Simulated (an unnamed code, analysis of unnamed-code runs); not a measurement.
Entries from a set of simulations; values are calculated unless marked as measured.

**Core levels around S_i in MgS (Fm-3m)**

The cell holds 55 atoms: 27 Mg and 28 S. Its edges and angles: a = 10.992 Å, b = 10.992 Å, c = 10.992 Å, α = 60.0°, β = 60.0°, γ = 60.0°. It derives from MgS (space group Fm-3m). Nearest the centre at fractional (0.250, 0.250, 0.917): S55 at 0.01 Å, Mg25 at 2.33 Å, Mg7 at 2.33 Å, Mg19 at 2.34 Å, Mg29 at 2.34 Å, S2 at 2.72 Å, S12 at 2.73 Å, S24 at 2.73 Å. The cell carries charge −1.

```yaml
method: plane-wave PAW DFT, PBEsol; single point of a charged defect supercell with a full core hole on one atom (and 1 further level or step)
program: the unnamed code and analysis of the unnamed code runs 0.2.0
settings_of_one_run: cutoff 420 eV, 1×1×1 k-mesh, smearing width 0.01 eV, host energy dense -1399.96 eV/atom, host miss at planned k 0.124089 eV/atom, planned k 1x1x1 Gamma-centred, hole atom 20, distance 4.332 Å, cell from the host's, relaxed in a run of its own
cost: 7 runs, 3 min in all on 4 threads of Arm Neoverse N1, shared host (the runs of this entry)
notes: The cell carries charge −1 in a uniform background. The run is spin-polarised, with a total moment of 0.00 μB a cell (absolute 0.11). One k-point samples the zone, so gaps and level spacings can miss the band edges. Keep in mind: sampling at the zone centre alone can move energies of charged and open-shell states by tenths of an eV or more in cells of this size; PBEsol makes the gap too small and tends to spread out bound carriers.
shift_of_s_2p_on_s55_0p0_a_from_the_centre: -1.67 eV
shift_of_s_2p_on_s2_2p7_a_from_the_centre: -1.50 eV
shift_of_mg_1s_on_mg25_2p3_a_from_the_centre: -0.93 eV
shift_of_mg_1s_on_mg21_4p3_a_from_the_centre: -0.68 eV
```

The largest shift is -1.67 eV, on S55: a lower binding energy, as for an atom that has gained charge or whose hole is screened by the defect's electrons. Total-energy differences hold the final-state screening. The far atom is only some ångströms off, so it stands for the bulk roughly; holes see their images.

[Logs are printed without paths, hosts, clocks, repeated set-up lines and the standing remarks that a program may print on its own settings, such as how far it seeks lower states.]

[Hosts, paths, dates, database ids (printed as entryN), source tags and the programs' standing remarks are cut or masked in the printed files.]
